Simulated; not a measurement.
**Charge state −2 of Rb_Al in Al2O3 (R-3c)**

Aim: the structure, spin and electronic states of Rb_Al in Al2O3 (R-3c) with charge −2. The model is a cell of 80 host atoms with 1 Al taken out and 1 Rb put in.

Main program and level: unnamed code; plane-wave PAW DFT, PBEsol; relaxation and single points of a defect supercell at fixed charge in a uniform background.

### 1. Set-up

The cell holds 80 atoms: 31 Al, 1 Rb and 48 O. Its edges and angles: a = 10.278 Å, b = 10.278 Å, c = 10.278 Å, α = 55.3°, β = 55.3°, γ = 55.3°. It derives from Al2O3 (space group R-3c). Nearest the centre at fractional (0.426, 0.426, 0.426): Rb2 at 0.00 Å, O49 at 1.86 Å, O20 at 1.86 Å, O26 at 1.86 Å, O47 at 1.97 Å, O25 at 1.97 Å, O18 at 1.97 Å, Al1 at 2.66 Å. The cell carries charge −2.

The host's dielectric constants go in as inputs: (3.29, 3.29, 3.26) for the electrons alone, (9.66, 9.66, 11.75) with the ions, from a response run on this crystal (DFPT, PBEsol) at that run's own cell.

The cell's shortest repeat is 9.5 Å.

### 2. Geometry, PBEsol

Random displacements of about 0.05 Å break the site symmetry at the start, so that the relaxation can reach a distorted minimum if there is one. Forces are taken at one point at (¼, ¼, ¼). The cell holds 2 electrons more than the neutral one, with a uniform background that keeps it neutral on the whole.

Input file qm2.relax/input.yaml:

```yaml
crystal:
  lattice:
    - [4.77330533, 2.75586912, 8.67524507]
    - [-4.77330533, 2.75586912, 8.67524507]
    - [0.0, -5.51173823, 8.67524507]
  atoms:
    - { symbol: Al, position: [0.3239766, 0.3239766, 0.3239766] }
    - { symbol: Rb, position: [0.4260234, 0.4260234, 0.4260234] }
    - { symbol: Al, position: [0.0739766, 0.0739766, 0.0739766] }
    - { symbol: Al, position: [0.1760234, 0.1760234, 0.1760234] }
    - { symbol: O, position: [0.22208415, 0.02791585, 0.375] }
    - { symbol: O, position: [0.47208415, 0.125, 0.27791585] }
    - { symbol: O, position: [0.02791585, 0.375, 0.22208415] }
    - { symbol: O, position: [0.375, 0.22208415, 0.02791585] }
    - { symbol: O, position: [0.125, 0.27791585, 0.47208415] }
    - { symbol: O, position: [0.27791585, 0.47208415, 0.125] }
    - { symbol: Al, position: [0.3239766, 0.3239766, 0.8239766] }
    - { symbol: Al, position: [0.4260234, 0.4260234, 0.9260234] }
    - { symbol: Al, position: [0.0739766, 0.0739766, 0.5739766] }
    - { symbol: Al, position: [0.1760234, 0.1760234, 0.6760234] }
    - { symbol: O, position: [0.22208415, 0.02791585, 0.875] }
    - { symbol: O, position: [0.47208415, 0.125, 0.77791585] }
    - { symbol: O, position: [0.02791585, 0.375, 0.72208415] }
    - { symbol: O, position: [0.375, 0.22208415, 0.52791585] }
    - { symbol: O, position: [0.125, 0.27791585, 0.97208415] }
    - { symbol: O, position: [0.27791585, 0.47208415, 0.625] }
    - { symbol: Al, position: [0.3239766, 0.8239766, 0.3239766] }
    - { symbol: Al, position: [0.4260234, 0.9260234, 0.4260234] }
    - { symbol: Al, position: [0.0739766, 0.5739766, 0.0739766] }
    - { symbol: Al, position: [0.1760234, 0.6760234, 0.1760234] }
    - { symbol: O, position: [0.22208415, 0.52791585, 0.375] }
    - { symbol: O, position: [0.47208415, 0.625, 0.27791585] }
    - { symbol: O, position: [0.02791585, 0.875, 0.22208415] }
    - { symbol: O, position: [0.375, 0.72208415, 0.02791585] }
    - { symbol: O, position: [0.125, 0.77791585, 0.47208415] }
    - { symbol: O, position: [0.27791585, 0.97208415, 0.125] }
    - { symbol: Al, position: [0.3239766, 0.8239766, 0.8239766] }
    - { symbol: Al, position: [0.4260234, 0.9260234, 0.9260234] }
    - { symbol: Al, position: [0.0739766, 0.5739766, 0.5739766] }
    - { symbol: Al, position: [0.1760234, 0.6760234, 0.6760234] }
    - { symbol: O, position: [0.22208415, 0.52791585, 0.875] }
    - { symbol: O, position: [0.47208415, 0.625, 0.77791585] }
    - { symbol: O, position: [0.02791585, 0.875, 0.72208415] }
    - { symbol: O, position: [0.375, 0.72208415, 0.52791585] }
    - { symbol: O, position: [0.125, 0.77791585, 0.97208415] }
    - { symbol: O, position: [0.27791585, 0.97208415, 0.625] }
    - { symbol: Al, position: [0.8239766, 0.3239766, 0.3239766] }
    - { symbol: Al, position: [0.9260234, 0.4260234, 0.4260234] }
    - { symbol: Al, position: [0.5739766, 0.0739766, 0.0739766] }
    - { symbol: Al, position: [0.6760234, 0.1760234, 0.1760234] }
    - { symbol: O, position: [0.72208415, 0.02791585, 0.375] }
    - { symbol: O, position: [0.97208415, 0.125, 0.27791585] }
    - { symbol: O, position: [0.52791585, 0.375, 0.22208415] }
    - { symbol: O, position: [0.875, 0.22208415, 0.02791585] }
    - { symbol: O, position: [0.625, 0.27791585, 0.47208415] }
    - { symbol: O, position: [0.77791585, 0.47208415, 0.125] }
    - { symbol: Al, position: [0.8239766, 0.3239766, 0.8239766] }
    - { symbol: Al, position: [0.9260234, 0.4260234, 0.9260234] }
    - { symbol: Al, position: [0.5739766, 0.0739766, 0.5739766] }
    - { symbol: Al, position: [0.6760234, 0.1760234, 0.6760234] }
    - { symbol: O, position: [0.72208415, 0.02791585, 0.875] }
    - { symbol: O, position: [0.97208415, 0.125, 0.77791585] }
    - { symbol: O, position: [0.52791585, 0.375, 0.72208415] }
    - { symbol: O, position: [0.875, 0.22208415, 0.52791585] }
    - { symbol: O, position: [0.625, 0.27791585, 0.97208415] }
    - { symbol: O, position: [0.77791585, 0.47208415, 0.625] }
    - { symbol: Al, position: [0.8239766, 0.8239766, 0.3239766] }
    - { symbol: Al, position: [0.9260234, 0.9260234, 0.4260234] }
    - { symbol: Al, position: [0.5739766, 0.5739766, 0.0739766] }
    - { symbol: Al, position: [0.6760234, 0.6760234, 0.1760234] }
    - { symbol: O, position: [0.72208415, 0.52791585, 0.375] }
    - { symbol: O, position: [0.97208415, 0.625, 0.27791585] }
    - { symbol: O, position: [0.52791585, 0.875, 0.22208415] }
    - { symbol: O, position: [0.875, 0.72208415, 0.02791585] }
    - { symbol: O, position: [0.625, 0.77791585, 0.47208415] }
    - { symbol: O, position: [0.77791585, 0.97208415, 0.125] }
    - { symbol: Al, position: [0.8239766, 0.8239766, 0.8239766] }
    - { symbol: Al, position: [0.9260234, 0.9260234, 0.9260234] }
    - { symbol: Al, position: [0.5739766, 0.5739766, 0.5739766] }
    - { symbol: Al, position: [0.6760234, 0.6760234, 0.6760234] }
    - { symbol: O, position: [0.72208415, 0.52791585, 0.875] }
    - { symbol: O, position: [0.97208415, 0.625, 0.77791585] }
    - { symbol: O, position: [0.52791585, 0.875, 0.72208415] }
    - { symbol: O, position: [0.875, 0.72208415, 0.52791585] }
    - { symbol: O, position: [0.625, 0.77791585, 0.97208415] }
    - { symbol: O, position: [0.77791585, 0.97208415, 0.625] }
  host:
    repeats: [2, 2, 2]
    atoms:
      - { symbol: Al, position: [0.6479532, 0.6479532, 0.6479532] }
      - { symbol: Al, position: [0.8520468, 0.8520468, 0.8520468] }
      # ... 8 more atoms of the perfect host
total_charge: -2
basis:
  ecutwfc: 420
  xc_grid: 2
hamiltonian:
  xc: pbesol
  pseudopotentials: { kind: paw, paw: { folder: soft_1 }, xc_functional: pbe }
kpoints:
  mp_grid: { grid: [1, 1, 1], shift: [0.25, 0.25, 0.25] }
scf:
  occupations: { method: fixed }
  max_iter: 60
output:
  forces: true
  charged_corrections:
    epsilon: [3.29, 3.29, 3.26]
    static_epsilon: [9.66, 9.66, 11.75]
    defect_position: [0.426023, 0.426023, 0.426023]
relax:
  f_tol: 0.02
  max_steps: 80
  random_displacement: { amplitude: 0.05, seed: 1596 }
checkpoint:
  write: "../qm2.relax.run"
  compress: false
  write_wavefunctions: true
  write_every: 100000
```

On the command line:

```console
dft run input.yaml --threads 4 --pin off --max-ram 7536MiB --backend cpu --events-out ev --progress --plain --runs-dir out
```

Numbers of over 12 decimals in the logs are rounded to 6 here.

The log of the run:

```text
[... repeated set-up lines and file paths are left out, and long positions are rounded to six places ...]
Engine: dft, aarch64-unknown-linux-gnu
Pseudopotentials: kind: paw
Pseudopotential: Al, paw, valence charge 3, recommended cutoff 420 eV (normal), soft_1/Al.paw
Pseudopotential: Rb, paw, valence charge 9, recommended cutoff 420 eV (normal), soft_1/Rb.paw
Pseudopotential: O, paw, valence charge 6, recommended cutoff 420 eV (normal), soft_1/O.paw
Functional definition: PBEsol
  exchange = pbesol_x
  correlation = pbesol_c
Crystal: 80 atoms, lattice volume = 684.717 Å³
Basis set: ecut = 420 eV, 13355 PW (Γ), exchange–correlation on 144×144×144 points (8 copies of the dense FFT grid, shifted against one another)
Bands: 276, of which v1, the nominal top of the filled ones, is band 196 counted from 1 (195 counted from 0)
Symmetry: 1 space group operations
k-points: 1
Non-local potential: Al, projectors of the file, l = 0: 2, l = 1: 2, l = 2: 1
Non-local potential: Rb, projectors of the file, l = 0: 3, l = 1: 2, l = 2: 2
Non-local potential: O, projectors of the file, l = 0: 2, l = 1: 2, l = 2: 1
PAW form: soft (Blöchl's): semilocal exchange-correlation on the pseudo side does not see the compensation charge
PAW frozen core: Al, regenerated for the run's functional, and the local potential with it (the file was generated under x = pbe(κ = 0.804, μ = 0.219515), c = pbe(β = 0.066725))
PAW frozen core: Rb, regenerated for the run's functional, and the local potential with it (the file was generated under x = pbe(κ = 0.804, μ = 0.219515), c = pbe(β = 0.066725))
PAW frozen core: O, regenerated for the run's functional, and the local potential with it (the file was generated under x = pbe(κ = 0.804, μ = 0.219515), c = pbe(β = 0.066725))
PAW one-centre angular grid: Al, 110 points (default); XC on 64 Gauss nodes
PAW one-centre angular grid: Rb, 110 points (default); XC on 64 Gauss nodes
PAW one-centre angular grid: O, 110 points (default); XC on 64 Gauss nodes
Initial density: superposition of atomic densities (chi_scale 0.1, normalization cell, long waves kept (reshape's long-wave potential 0.18 eV rms))
Initial wavefunctions: pseudopotential atomic-orbital guess
Functional: x = pbesol(κ = 0.804, μ = 0.123457), c = pbesol(β = 0.046)
SCF iter   1: F=—  HF=-46510.082813 eV  |F-HF|=—  |Δ(HF+E_count)|=         —  Δρ=1.12e-1  dr2=1.06e2  ethr=3.10e-3  ⟨swp⟩=5.0  Hψ=852  notcnv=0  defer=78
preconditioner: auto → Resta (q_TF=auto, 2.486 Å⁻¹)  ε∞=3.4  [insulator: Δε(μ)=6.657 eV  Ē_g=18.217 eV  n_scr=174 (ndim 8)  ℏωp=28.0 eV  f_vac=0.000  ε∞_Penn≈3.4]
SCF iter   2: F=—  HF=-46482.013623 eV  |F-HF|=—  |Δ(HF+E_count)|=    2.81e1  Δρ=4.26e-2  dr2=1.24e1  ethr=3.10e-3  ⟨swp⟩=3.0  Hψ=486  notcnv=0  defer=78
SCF iter   3: F=—  HF=-46478.557218 eV  |F-HF|=—  |Δ(HF+E_count)|=    3.46e0  Δρ=1.85e-2  dr2=2.12e0  ethr=3.10e-3  ⟨swp⟩=2.0  Hψ=298  notcnv=0  defer=77
SCF iter   4: F=—  HF=-46478.034338 eV  |F-HF|=—  |Δ(HF+E_count)|=   5.23e-1  Δρ=3.78e-3  dr2=6.77e-2  ethr=5.40e-4  ⟨swp⟩=3.0  Hψ=491  notcnv=0  defer=78
SCF iter   5: F=—  HF=-46478.035427 eV  |F-HF|=—  |Δ(HF+E_count)|=   1.09e-3  Δρ=1.84e-3  dr2=1.56e-2  ethr=1.73e-5  ⟨swp⟩=3.0  Hψ=483  notcnv=0  defer=78
SCF iter   6: F=—  HF=-46478.032059 eV  |F-HF|=—  |Δ(HF+E_count)|=   3.37e-3  Δρ=4.03e-4  dr2=1.06e-3  ethr=3.97e-6  ⟨swp⟩=2.0  Hψ=371  notcnv=0  defer=78
SCF iter   7: F=—  HF=-46478.032742 eV  |F-HF|=—  |Δ(HF+E_count)|=   6.83e-4  Δρ=1.73e-4  dr2=2.25e-4  ethr=2.71e-7  ⟨swp⟩=2.0  Hψ=472  notcnv=0  defer=78
SCF iter   8: F=—  HF=-46478.032712 eV  |F-HF|=—  |Δ(HF+E_count)|=   3.07e-5  Δρ=6.26e-5  dr2=2.37e-5  ethr=5.74e-8  ⟨swp⟩=2.0  Hψ=399  notcnv=0  defer=78
SCF iter   9: F=-46478.032707 eV  HF=-46478.032707 eV  |F-HF|=6.98e-7  |Δ(HF+E_count)|=   4.18e-6  Δρ=1.78e-5  dr2=2.14e-6  ethr=2.55e-9  ⟨swp⟩=4.0  Hψ=868  notcnv=0
SCF 1 converged in 9 iterations: F = -46478.032707 eV  dr2 = 2.14e-6
  greatest PAW one-centre occupation: 0.984 electrons in one spin orbital (limit 2), on the Rb atom at site 1 (counted from 0), in its partial waves of l = 0
relax step   1: F+E_penalty+E_count = -46478.03270679 eV  Δ(F+E_penalty+E_count) = +0.000e0 eV  max|allowed force component| = 1.095e1 eV/Å  Δτ_max = 0.0000 Å  (9 SCF iters, dr2 threshold 1.00e-5 eV, accepted)
[... the SCF cycles and remarks between the steps are left out from here to the last step ...]
relax step   2: F+E_penalty+E_count = -46488.05975642 eV  Δ(F+E_penalty+E_count) = -1.003e1 eV  max|allowed force component| = 4.881e0 eV/Å  Δτ_max = 0.1983 Å  (6 SCF iters, dr2 threshold 1.00e-4 eV, accepted)
relax step   3: F+E_penalty+E_count = -46492.15868218 eV  Δ(F+E_penalty+E_count) = -4.099e0 eV  max|allowed force component| = 1.808e0 eV/Å  Δτ_max = 0.1949 Å  (6 SCF iters, dr2 threshold 1.00e-4 eV, accepted)
relax step   4: F+E_penalty+E_count = -46492.87398703 eV  Δ(F+E_penalty+E_count) = -7.153e-1 eV  max|allowed force component| = 7.497e-1 eV/Å  Δτ_max = 0.1860 Å  (6 SCF iters, dr2 threshold 1.00e-4 eV, accepted)
relax step   5: F+E_penalty+E_count = -46493.11488133 eV  Δ(F+E_penalty+E_count) = -2.409e-1 eV  max|allowed force component| = 1.124e-1 eV/Å  Δτ_max = 0.1984 Å  (6 SCF iters, dr2 threshold 7.71e-5 eV, accepted)
relax step   6: F+E_penalty+E_count = -46493.12729993 eV  Δ(F+E_penalty+E_count) = -1.242e-2 eV  max|allowed force component| = 3.399e-2 eV/Å  Δτ_max = 0.0149 Å  (5 SCF iters, dr2 threshold 7.90e-7 eV, accepted)
SCF iter   1: F=—  HF=-46493.127381 eV  |F-HF|=—  |Δ(HF+E_count)|=         —  Δρ=1.81e-4  dr2=2.90e-4  ethr=5.07e-7  ⟨swp⟩=4.0  Hψ=539  notcnv=0  defer=78
SCF iter   2: F=—  HF=-46493.127296 eV  |F-HF|=—  |Δ(HF+E_count)|=   8.48e-5  Δρ=8.82e-5  dr2=6.83e-5  ethr=7.39e-8  ⟨swp⟩=2.0  Hψ=431  notcnv=0  defer=74
SCF iter   3: F=—  HF=-46493.127746 eV  |F-HF|=—  |Δ(HF+E_count)|=   4.50e-4  Δρ=3.52e-5  dr2=6.85e-6  ethr=1.74e-8  ⟨swp⟩=2.0  Hψ=355  notcnv=0  defer=74
SCF iter   4: F=—  HF=-46493.127744 eV  |F-HF|=—  |Δ(HF+E_count)|=   1.61e-6  Δρ=9.71e-6  dr2=5.52e-7  ethr=1.75e-9  ⟨swp⟩=2.0  Hψ=360  notcnv=0  defer=74
SCF iter   5: F=-46493.127744 eV  HF=-46493.127744 eV  |F-HF|=1.70e-8  |Δ(HF+E_count)|=   9.54e-8  Δρ=2.29e-6  dr2=3.43e-8  ethr=2.55e-11  ⟨swp⟩=4.0  Hψ=868  notcnv=0
SCF 7 converged in 5 iterations: F = -46493.127744 eV  dr2 = 3.43e-8
relax step   7: F+E_penalty+E_count = -46493.12774400 eV  Δ(F+E_penalty+E_count) = -4.441e-4 eV  max|allowed force component| = 5.058e-3 eV/Å  Δτ_max = 0.0039 Å  (5 SCF iters, accepted)
NSCF: frozen V_eff on 1 k-points
the band table was solved once a step of the walk had ended and its energy, with any forces and stress, was formed, with the checks that follow a solve (1435 applications of the Hamiltonian). They found nothing against the state; [...]
SCF converged after 5 iterations
Free energy (F): -46493.127744 eV
Harris-Foulkes:  -46493.127744 eV  (|F-HF|=1.70e-8)
Internal energy: -46493.127744 eV  (E = F + TS)
E sigma→0 (E₀):  -46493.127744 eV
Fermi energy:    9.293001 eV
--- Per-component energies (eV) ---
  E_band       = 526.748565
  E_kinetic    = 9317.786115
  E_local      = -15940.046468  (includes V_loc(G=0)·N_el)
  E_nonlocal   = 3024.954375
  E_hartree    = 5975.870184
  E_xc         = -4794.911619
  E_vxc        = -5551.906659  (∫ρ·V_xc dr)
  E_paw        = -24306.240452  (= ΣΔE_a)
  E_vpaw       = -2275.814343  (= ΣTr[D̂ρ^β])
  E_aug_tail   = 0.038152  (compensation charges beyond the density's cutoff)
  E_ewald      = -19772.988833
  E_core_change = 2.410802  (= ΣΔE_core)
  E_smearing   = -0.000000  (= −TS)
  E_closure    = 0.000000  (closes the sum)
  E_deformation_potential = -37.799955  (in the stress; not in F)
  Σ components = -46493.127744   (vs F -46493.127744, Δ=0.00e0)
--- Forces (eV/Å), atoms counted from 1 ---
  atom   1  Al    -0.00009135     0.00000365    -0.00092073
  atom   2  Rb    -0.00063665    -0.00081803     0.00505779
  [... 15 atoms left out ...]
  atom  18  O      0.00055414     0.00129753    -0.00058712
  [... 1 atom left out ...]
  atom  20  O      0.00186664     0.00181193     0.00114592
  [... 4 atoms left out ...]
  atom  25  O      0.00129188    -0.00132662    -0.00039570
  atom  26  O      0.00043063    -0.00138408     0.00132772
  [... 20 atoms left out ...]
  atom  47  O     -0.00160459    -0.00006684    -0.00089782
  [... 1 atom left out ...]
  atom  49  O     -0.00180740     0.00018030     0.00086324
  [... 3 atoms left out ...]
  atom  53  Al    -0.00149335     0.00303018     0.00234458
  [... 9 atoms left out ...]
  atom  63  Al    -0.00184093    -0.00328615     0.00250191
  [... 17 atoms left out ...]
  max |Σ_I F_I| component: 4.82e-5 eV/Å
--- Charged-cell corrections in eV (Makov–Payne, q = -2.000 e, ε = [9.660, 9.660, 11.750]) ---
  F (periodic)     = -46493.127744  (uncorrected; the corrections below are reported, never added to it)
  E_corr1          = +0.915199  (monopole, q²α_M/2ε̄L, of the cell on which ε is isotropic)
  F Makov-Payne    = -46492.212545  (F + E_corr1; no measured alignment; for a localised charge, not one spread in a band: unchecked)
  no potential alignment in this run, which stands beside a crystal: run the host's input off dft write-host-input, and read the two finished runs by dft place-levels (neither reads a slab, a wire or a sheet, whose cell leaves a vacuum)
--- Band table (eV) ---
  k-point 0: bands = ["-14.4762", "-11.4404", "-10.9293", "-10.5569", [... 268 left out ...] "20.7106", "20.7901", "20.8003", "20.8017"]
--- Relaxed structure (7 steps of the walk, 7 accepted, 0 SCFs on fresh bases) ---
  F+E_penalty+E_count = -46493.12774400 eV   max|allowed force component| = 5.058e-3 eV/Å
  atoms:
    - { symbol: Al, position: [0.330319, 0.330194, 0.330899] }
    - { symbol: Rb, position: [0.449130, 0.448998, 0.449701] }
    [... 15 atoms left out ...]
    - { symbol: O, position: [0.377595, 0.201982, 0.531889] }
    [... 1 atom left out ...]
    - { symbol: O, position: [0.222972, 0.471571, 0.683221] }
    [... 4 atoms left out ...]
    - { symbol: O, position: [0.202104, 0.531187, 0.378174] }
    - { symbol: O, position: [0.471693, 0.682513, 0.223552] }
    [... 20 atoms left out ...]
    - { symbol: O, position: [0.531311, 0.377468, 0.202689] }
    [... 1 atom left out ...]
    - { symbol: O, position: [0.682643, 0.222848, 0.472273] }
    [... 3 atoms left out ...]
    - { symbol: Al, position: [0.575722, 0.073405, 0.570758] }
    [... 9 atoms left out ...]
    - { symbol: Al, position: [0.570180, 0.575596, 0.074105] }
    [... 17 atoms left out ...]
```

Run time: 47 s. Hardware: 4 threads of Arm Neoverse V2, shared host; peak memory 1.4 GiB; 2.9 min of CPU time.

Step by step:

| step | energy less that of the first step (eV) | largest force component (eV/Å) |
| --- | --- | --- |
| 1 | 0.0000 | 10.9527 |
| 2 | -10.0270 | 4.8808 |
| 3 | -14.1260 | 1.8080 |
| 4 | -14.8413 | 0.7497 |
| 5 | -15.0822 | 0.1124 |
| 6 | -15.0946 | 0.0340 |
| 7 | -15.0950 | 0.0051 |

The atoms that moved most (Å, from the sites as typed, ahead of the random displacement, the mean shift of all atoms taken out):

| atom | dx | dy | dz | length |
| --- | --- | --- | --- | --- |
| Rb2 | 0.000 | 0.000 | 0.596 | 0.596 |
| O20 | -0.260 | -0.470 | 0.015 | 0.538 |
| O49 | 0.537 | 0.010 | 0.015 | 0.538 |
| O26 | -0.277 | 0.461 | 0.015 | 0.538 |
| O25 | -0.112 | -0.060 | -0.127 | 0.179 |
| O18 | 0.108 | -0.067 | -0.127 | 0.179 |
| O47 | 0.004 | 0.127 | -0.127 | 0.179 |
| Al1 | 0.000 | 0.000 | 0.160 | 0.160 |

The largest force component ends at 0.0051 eV/Å, within the tolerance of 0.02 eV/Å. The energy fell by 15.10 eV, counted from the randomly displaced start.

Neighbours of Rb2 at the end:

| atom | distance (Å) |
| --- | --- |
| O26 | 2.212 |
| O49 | 2.212 |
| O20 | 2.212 |
| O47 | 2.584 |
| O18 | 2.584 |
| O25 | 2.584 |
| O65 | 2.865 |
| O38 | 2.865 |
| O57 | 2.865 |

[end of part 1 of 2]

[Logs are printed without paths, hosts, clocks, repeated set-up lines and the standing remarks that a program may print on its own settings, such as how far it seeks lower states.]

[Hosts, paths, dates, database ids (printed as entryN), source tags and the programs' standing remarks are cut or masked in the printed files.]

[A defect's name tells the site on which it was built; relaxed atoms can leave that site.]

[For some hosts the program warned that the k-mesh of the response run may be too coarse for force constants and the static dielectric constant; such warnings are not shown here.]
